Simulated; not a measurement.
# Angle-resolved view of monolayer H-MoSe2, part 3 of 4

Aim: the bands that angle-resolved photoemission would see on monolayer H-MoSe2, and the vacuum level.

What experiments report for this system:
- Band energy, valence band maximum at K minus that at Gamma: 0.44 eV (micro-ARPES; exfoliated monolayer, graphene cap, graphite support; 110 K; Monolayer on graphite with graphene cap; analyzer energy resolution about 50 meV). “Determination of band offsets, hybridization, and exciton binding in 2D semiconductor heterostructures”, 2017, pmc:5298850.
- Spin–orbit splitting, valence band splitting at K: 180 meV (ARPES (earlier work); monolayer MoSe2; rounded literature value quoted for comparison). Quoted in “Electronic Structure, Surface Doping, and Optical Response in Epitaxial WSe2 Thin Films”, 2016, arxiv:1603.06308.
- Work function, local work function difference between wire and hole regions (not absolute): 0.16 eV (field emission resonance spectroscopy with STM; MBE-grown islands on hBN nanomesh on Ru(0001); 77 K; Work function difference approximated from first field emission resonance peak; modulation imposed by underlying hBN/Ru moiré, not an absolute work function). “Band gap renormalization and work function tuning in MoSe2/hBN/Ru(0001) heterostructures”, 2016, arxiv:1609.01777.

DFT, PBE, plane-wave PAW, default files, scalar-relativistic (the session's first sound run).

So far, gap on the k-mesh (eV): step 2 (the crystal that the slab is cut from) 0.888.

**4. Bands by layer (continued)**

The broadened DOS, unweighted empty DOS by E, zero at the valence-band maximum; read off at these points:

E (eV), broadened DOS, unweighted empty DOS (states/eV/cell) and a bar:
```
    -0.96       0.00 
    -0.76       0.00 
    -0.66       0.00 
    -0.46       0.00 
    -0.26       0.00 
    -0.06       0.00 
     0.04       0.00 
     0.24       0.00 
     0.44       0.00 
     0.64       0.00 
     0.74       0.00 
     0.94       0.01 
     1.14       0.09 #
     1.24       0.22 ##
     1.44       0.93 ######
     1.64       2.26 ################
     1.84       3.44 ########################
     1.94       3.78 ##########################
     2.14       4.21 #############################
     2.34       4.34 ##############################
     2.54       3.93 ###########################
     2.64       3.58 #########################
     2.84       2.82 ###################
     3.04       2.14 ###############
     3.24       1.64 ###########
     3.34       1.53 ###########
     3.54       1.68 ############
     3.74       2.18 ###############
     3.84       2.39 #################
     3.94       2.45 #################
     4.04       2.28 ################
     4.24       1.44 ##########
     4.44       0.68 #####
     4.54       0.46 ###
     4.74       0.35 ##
     4.94       0.49 ###
     5.14       0.70 #####
     5.24       0.81 ######
     5.44       1.08 #######
```

The spectra weight each projected shell by its atomic cross section (Dirac–Hartree–Slater) and angular factor, for linear light with the analyser at 54.7° from the polarisation. Broadening, on top of any smearing of the DOS itself: a Gaussian of 0.1 eV and a Lorentzian of 0.2 eV plus 0 times the binding energy (full widths), Fermi edge at 20 K. Each atom is damped by exp[−depth/(λ cos θ)], θ = 60° from the normal, λ from the universal curve. Curves are cut 10 eV under the photon energy, above any shell that the free atom's threshold puts out of reach, or at the lower edge of the window: 16 eV at 60 eV, 16 eV at 600 eV, 16 eV at 1486.7 eV and 16 eV at 5414.7 eV. A star in tables and legends marks shells that hold the states left over by the projection (0.9 % of the filled ones), a stand-in for orbitals that the files don't project on. Dipole terms alone, which is rough above 3 keV; no background, satellites or final-state effects.

Share of each shell in the spectrum's area (%), by photon energy:

| shell | 60 eV | 600 eV | 1486.7 eV | 5414.7 eV |
| --- | --- | --- | --- | --- |
| Se 4s | 19.8 | 19.1 | 27.6 | 51.6 |
| Se 4p | 22.3 | 34.6 | 40.7 | 36.1 |
| Mo 5s | 0.5 | 0.5 | 0.8 | 1.6 |
| Mo 4d | 57.3 | 45.7 | 30.8 | 10.5 |

Cross sections used, in Mb an electron:

| shell | 60 eV | 600 eV | 1486.7 eV | 5414.7 eV |
| --- | --- | --- | --- | --- |
| Se 4s | 0.091 | 0.0052 | 0.0011 | 8.1e-5 |
| Se 4p | 0.044 | 0.0041 | 6.9e-4 | 2.4e-5 |
| Mo 5s | 0.023 | 0.0010 | 2.2e-4 | 1.8e-5 |
| Mo 4d | 0.24 | 0.0088 | 8.4e-4 | 1.1e-5 |

Regions along c: top from 10.3 to 14.7 Å, middle from 8.3 to 9.9 Å.

States with weight above 0.08 nearest the zero at K of the zone, within the window kept, -5.7 to 4.2 eV (levels that the program groups as degenerate share a row):

```
E (eV)  weight, total  weight, top  weight, middle
 -5.08           1.00         0.26            0.28
 -4.57           1.00         0.33            0.12
 -4.01           1.00         0.30            0.23
 -3.41           1.00         0.23            0.46
 -2.99           1.00         0.40            0.06
 -2.17           1.00         0.26            0.34
  0.00           1.00         0.09            0.77
  1.54           1.00         0.04            0.77
  2.55           1.00         0.23            0.48
  3.12           1.00         0.11            0.69
```

States with weight above 0.08 nearest the zero at Γ of the zone, within the window kept, -5.7 to 4.2 eV (levels that the program groups as degenerate share a row):

```
E (eV)  weight, total  weight, top  weight, middle
 -5.46           1.00         0.21            0.50
 -2.11           2.00         0.20            1.36
 -1.92           1.00         0.32            0.15
 -1.11           2.00         0.31            1.00
 -0.34           1.00         0.18            0.45
  2.91           2.00         0.56            0.62
  3.14           2.00         0.64            0.59
```

States with weight above 0.08 nearest the zero at M of the zone, within the window kept, -5.7 to 4.2 eV (levels that the program groups as degenerate share a row):

| E (eV) | weight, total | weight, top | weight, middle |
| --- | --- | --- | --- |
| -4.83 | 1.00 | 0.35 | 0.14 |
| -3.85 | 1.00 | 0.21 | 0.49 |
| -2.75 | 1.00 | 0.20 | 0.40 |
| -1.95 | 1.00 | 0.30 | 0.26 |
| -0.73 | 1.00 | 0.15 | 0.55 |
| -0.62 | 1.00 | 0.34 | 0.17 |
| 1.95 | 1.00 | 0.04 | 0.89 |
| 2.35 | 1.00 | 0.08 | 0.73 |
| 3.56 | 1.00 | 0.19 | 0.45 |
| 4.06 | 1.00 | 0.26 | 0.43 |

The largest force component on a free atom is 0.112 eV/Å. The relaxation held a dispersion term that this run leaves out, so the two needn't agree; the term doesn't enter the levels.

**5. With spin–orbit coupling**

This step: DFT, PBE, plane-wave PAW, default files, with spin-orbit coupling.

Spin–orbit coupling splits and shifts levels of heavy atoms, so the bands are solved again with spinors.

Contents of input.yaml:

```yaml
crystal:
  lattice:
    - [3.2880000002, 0.0, 0.0]
    - [-1.6440000001, 2.8474915278, 0.0]
    - [0.0, 0.0, 18.225]
  atoms:
    - { symbol: Se, position: [0.6666666667, 0.3333333333, 0.5918096258] }
    - { symbol: Mo, position: [0.3333333333, 0.6666666667, 0.5] }
    - { symbol: Se, position: [0.6666666667, 0.3333333333, 0.4081903742] }
kpoints:
  mp_grid: { grid: [12, 12, 1] }
  band_path:
    path:
      - [0.3333333333333, 0.3333333333333, 0.0]
      - [0.0, 0.0, 0.0]
      - [0.5, 0.0, 0.0]
      - [0.3333333333333, 0.3333333333333, 0.0]
    npoints: 20
scf:
  occupations: { method: fermi_dirac, width: 0.02 }
  n_extra_bands: 16
hamiltonian:
  xc: pbe
  pseudopotentials: { kind: paw_fr }
output:
  forces: true
  write_potential: true
  volumetric_format: []
  fatbands: true
magnetization:
  noncollinear: true
  spin_orbit: true
```

On the command line:

```
$ dft run input.yaml --threads 2 --pin off --max-ram 4096MiB --backend cpu --events-out ev --progress --plain --runs-dir out
```

Numbers of over 12 decimals in the logs are rounded to 6 here.

The log of the run:

```text
[...]
non-collinear run that drives no moment, with spin-orbit: no starting moment large enough to seed its density (crystal.atoms[].spin), no starting occupations that ask for one, no magnetisation constraint and no magnetic field, so the semilocal B_xc is pinned to zero
Crystal: 3 atoms, lattice volume = 170.633 Å³
Basis set: ecut = 420 eV, 3397 PW (Γ), exchange–correlation on 48×48×250 points (8 copies of the dense FFT grid, shifted against one another)
Bands: 62, of which v1, the nominal top of the filled ones, is band 46 counted from 1 (45 counted from 0)
Symmetry: 12 space group operations + 12 with time reversal
[...]
k-points: 19 of 144 (time reversal used)
Projection manifold: j_resolved (fully-relativistic pseudo-atomic orbitals)
[...]
SCF iter   1: F=—  HF=-15898.711922 eV  |F-HF|=—  |Δ(HF+E_count)|=         —  Δρ=4.19e-2  dr2=4.39e0  dr2_m=0.00e0 (ungated)  ethr=3.10e-3  |M|=0.00e0 ∫|m|=0.00e0 μB  |m|>n=0.0e0 m-floor=0.0e0 τ_xc=0.0e0  β_m=0.30  ⟨swp⟩=11.2  Hψ=6722  notcnv=0  defer=34
[...]
SCF iter   9: F=-15897.716273 eV  HF=-15897.716273 eV  |F-HF|=1.15e-8  |Δ(HF+E_count)|=   2.66e-8  Δρ=2.20e-6  dr2=1.28e-8  dr2_m=0.00e0 (ungated)  ethr=2.17e-10  |M|=0.00e0 ∫|m|=0.00e0 μB  |m|>n=0.0e0 m-floor=0.0e0 τ_xc=0.0e0  ⟨swp⟩=20.8  Hψ=9272  notcnv=0
SCF 1 converged in 9 iterations: F = -15897.716273 eV  dr2 = 1.28e-8
[...]
SCF converged after 9 iterations
Magnetization: |M| = 0.0000 μB,  M = (+0.0000, +0.0000, +0.0000) μB
Absolute magnetization: 0.0000 μB (∫|m|)
  site 0: m = (+0.0000, +0.0000, +0.0000) μB, |m| = 0.0000 μB  (R = 1.04 Å)
  site 1: m = (+0.0000, +0.0000, +0.0000) μB, |m| = 0.0000 μB  (R = 1.04 Å)
  site 2: m = (+0.0000, +0.0000, +0.0000) μB, |m| = 0.0000 μB  (R = 1.04 Å)
Free energy (F): -15897.716273 eV
[...]
Internal energy: -15897.716273 eV  (E = F + TS)
E sigma→0 (E₀):  -15897.716273 eV
Fermi energy:    1.678210 eV
[...]
--- Forces (eV/Å), atoms counted from 1 ---
  atom   1  Se    -0.00000000     0.00000000     0.11716753
  atom   2  Mo     0.00000000    -0.00000000     0.00000000
  atom   3  Se     0.00000000     0.00000000    -0.11716753
  max |Σ_I F_I| component: 4.39e-17 eV/Å
--- Band table (eV; the first three rows and the last of 19) ---
  k-point 0: bands = [... 42 lower, -0.1512, -0.1512, 0.5484, 0.5484, 3.6415, 3.6415, 3.9033, 3.9033, ... 12 higher]
  k-point 1: bands = [... 42 lower, -0.1055, -0.1055, 0.5237, 0.5237, 3.4683, 3.4683, 3.5540, 3.5540, ... 12 higher]
  k-point 2: bands = [... 42 lower, -0.1651, -0.1651, 0.3753, 0.3753, 2.9324, 2.9324, 3.2203, 3.2203, ... 12 higher]
  k-point 18: bands = [... 42 lower, -1.3176, -1.2908, 0.7825, 0.9671, 2.3970, 2.4185, 3.4190, 3.4331, ... 12 higher]
```

The job ended after 98 s (2 threads of Arm Neoverse V2, shared host; peak memory 1 GiB).

Numbers from this step:

```
free energy                                                         : -15897.7163 eV
Fermi energy                                                        : 1.678 eV
gap on the k-mesh                                                   : 1.430 eV
gap on the path                                                     : 1.430 eV
least direct gap on the path                                        : 1.430 eV
valence top on path                                                 : 0 eV
ionisation potential, upper face                                    : 5.186 eV
upper vacuum level less the lowest empty level (Kohn–Sham affinity) : 3.756 eV
ionisation potential, lower face                                    : 5.186 eV
```

Electronic bands along the path, in eV, zero at the valence-band maximum; v1 is the highest filled band, c1 the lowest empty one:

```
  point     v4     v3     v2     v1    c1    c2    c3    c4
      K  -2.29  -2.26  -0.18   0.00  1.43  1.45  2.45  2.47
halfway  -1.23  -1.05  -0.85  -0.76  1.50  1.51  2.12  2.14
      Γ  -1.12  -1.12  -0.42  -0.42  2.67  2.67  2.94  2.94
halfway  -1.38  -1.38  -0.91  -0.91  1.72  1.72  2.18  2.18
      M  -0.84  -0.84  -0.69  -0.69  1.85  1.85  2.27  2.27
halfway  -2.04  -2.02  -0.41  -0.27  1.78  1.80  2.47  2.60
      K  -2.29  -2.26  -0.18   0.00  1.43  1.45  2.45  2.47
```

The two runs compared:

```csv
quantity,this run,base run,difference
"ionisation potential, upper face (eV)",5.1861,5.2853,-0.0992
upper vacuum level less the lowest empty level (Kohn–Sham affinity) (eV),3.7563,3.748,0.00830
gap on the k-mesh (eV),1.4298,1.5373,-0.107
```

One result that differs is the gap on the k-mesh, 1.43 eV against 1.54 eV.

**6. A slab without images along the normal**

This step: DFT, PBE, plane-wave PAW, default files, scalar-relativistic.

Cutting the Coulomb interaction along the normal removes the images by another route.

Contents of input.yaml:

```yaml
crystal:
  lattice:
    - [3.2880000002, 0.0, 0.0]
    - [-1.6440000001, 2.8474915278, 0.0]
    - [0.0, 0.0, 18.225]
  atoms:
    - { symbol: Se, position: [0.6666666667, 0.3333333333, 0.5918096258] }
    - { symbol: Mo, position: [0.3333333333, 0.6666666667, 0.5] }
    - { symbol: Se, position: [0.6666666667, 0.3333333333, 0.4081903742] }
  periodic: [true, true, false]
kpoints:
  mp_grid: { grid: [12, 12, 1] }
scf:
  occupations: { method: fermi_dirac, width: 0.02 }
  n_extra_bands: 8
hamiltonian:
  xc: pbe
  pseudopotentials: { kind: paw }
output:
  forces: true
  write_potential: true
  volumetric_format: []
  dos:
    projected: true
    de: 0.05
    e_range: [-30, 12]
    method: { smearing: { sigma: 0.12, scheme: gaussian } }
```

The log of the run:

```text
Warning: crystal.periodic: the lattice vector that does not repeat stood 0.000° off the slab's normal, 18.225 Å along it as the deck builds it. The run solves the slab on a vector along the normal, 30.493 Å long, with every atom where it was (on the deck's vector they left 14.88 Å outside them, and the widest stretch free of ions among them is 1.67 Å). A fractional position that the run reports is one of the run's ce [...]
crystal.periodic: the lattice vector that does not repeat stood 0.000° off the slab's normal, 18.225 Å along it as the deck builds it. The run solves the slab on a vector along the normal, 30.493 Å long, with every atom where it was (on the deck's vector they left 14.88 Å outside them, and the widest stretch free of ions among them is 1.67 Å). A fractional position that the run reports is one of the run's cell, which [...]
[...]
Crystal: 3 atoms, lattice volume = 285.492 Å³
Basis set: ecut = 420 eV, 5681 PW (Γ), exchange–correlation on 48×48×432 points (8 copies of the dense FFT grid, shifted against one another)
Bands: 31, of which v1, the nominal top of the filled ones, is band 23 counted from 1 (22 counted from 0)
Symmetry: 12 space group operations
[...]
k-points: 19 of 144 (time reversal used)
[...]
SCF iter   1: F=—  HF=-15896.212873 eV  |F-HF|=—  |Δ(HF+E_count)|=         —  Δρ=2.29e-3  dr2=4.77e-3  ethr=1.77e-3  ⟨swp⟩=14.5  Hψ=4186  notcnv=0  defer=1
[...]
SCF iter   7: F=-15896.218415 eV  HF=-15896.218415 eV  |F-HF|=8.48e-8  |Δ(HF+E_count)|=   5.22e-7  Δρ=2.81e-6  dr2=1.56e-8  ethr=2.17e-10  ⟨swp⟩=26.4  Hψ=6031  notcnv=0
SCF 1 converged in 7 iterations: F = -15896.218415 eV  dr2 = 1.56e-8
[...]
WARN: The input density's exchange-correlation potential varies sharply where the density is thin. Do not read a vacuum level from v_tot or v_xc, or from such a field of the output density. On a cell that repeats whose density bears no net charge and no dipole along the vacuum's axis use v_es (v_loc + v_h of the components); under efield.dipole_correction with no amplitude use v_es + v_field, which holds any external [...]
SCF converged after 7 iterations
Free energy (F): -15896.218415 eV
[...]
Internal energy: -15896.218415 eV  (E = F + TS)
E sigma→0 (E₀):  -15896.218415 eV
Fermi energy:    -4.517864 eV
[...]
--- Forces (eV/Å), atoms counted from 1 ---
  atom   1  Se    -0.00000000     0.00000000     0.11228441
  atom   2  Mo     0.00000000    -0.00000000    -0.00000000
  atom   3  Se    -0.00000000     0.00000000    -0.11228441
  max |Σ_I F_I| component: 1.97e-17 eV/Å
--- Band table (eV; the first three rows and the last of 19) ---
  k-point 0: bands = [... 19 lower, -7.2076, -6.3991, -6.3991, -5.6277, -2.3769, -2.3769, -2.1469, -2.1469, ... 4 higher]
  k-point 1: bands = [... 19 lower, -7.2958, -6.5577, -6.2767, -5.6513, -2.6561, -2.5836, -2.2939, -2.2326, ... 4 higher]
  k-point 2: bands = [... 19 lower, -7.0245, -6.9342, -6.3238, -5.7955, -3.2229, -2.9319, -2.6398, -1.9105, ... 4 higher]
  k-point 18: bands = [... 19 lower, -8.6922, -8.2736, -7.4591, -5.2853, -3.7480, -2.7364, -2.1708, -0.8354, ... 4 higher]
  ° read free of the cell's end (the report's vacuum.weakly_bound_levels)
```

It took 8.6 s on 2 threads; peak memory 0.53 GiB.

Numbers from this step:

```
free energy                                                         : -15896.2184 eV
Fermi energy                                                        : -4.518 eV
gap on the k-mesh                                                   : 1.537 eV
ionisation potential, upper face                                    : 5.285 eV
upper vacuum level less the lowest empty level (Kohn–Sham affinity) : 3.748 eV
ionisation potential, lower face                                    : 5.285 eV
```

From the valence-band maximum. The planar mean, electrostatic potential by z:

```csv
z (Å),"planar mean, electrostatic potential (eV)"
0,5.29
1,5.29
2,5.29
3,5.29
4,5.28
5,5.25
6,4.53
7,-3.50
8,-5.19
9,-16.5
10,-5.51
11,-4.31
12,3.84
13,5.21
14,5.28
15,5.28
16,5.29
17,5.29
18,5.29
19,5.29
20,5.29
21,5.29
22,5.29
23,5.29
24,5.29
25,5.29
26,5.29
27,5.29
28,5.29
29,5.29
30,5.29
```

The two runs compared:

| quantity | this run | base run | difference |
| --- | --- | --- | --- |
| ionisation potential, upper face (eV) | 5.2852 | 5.2853 | -1.0e-4 |
| upper vacuum level less the lowest empty level (Kohn–Sham affinity) (eV) | 3.7479 | 3.748 | -1.0e-4 |
| gap on the k-mesh (eV) | 1.5373 | 1.5373 | 5.3e-6 |

The ionisation potential, upper vacuum level less the lowest empty level (Kohn–Sham affinity) and gap on the k-mesh move by 0.00 eV at most against the base run, and the converged energy is the same to the last digits.

(Part 3 of 4 ends here.)

[Logs are printed without paths, hosts, clocks, repeated set-up lines and the standing remarks that a program may print on its own settings, such as how far it seeks lower states.]

[Hosts, paths, dates, database ids (printed as entryN), source tags and the programs' standing remarks are cut or masked in the printed files.]

[Maps of the electrostatic potential energy from the program leave out the sawtooth potential of an applied field or a dipole correction, so their vacuum need not be flat; work functions include it.]
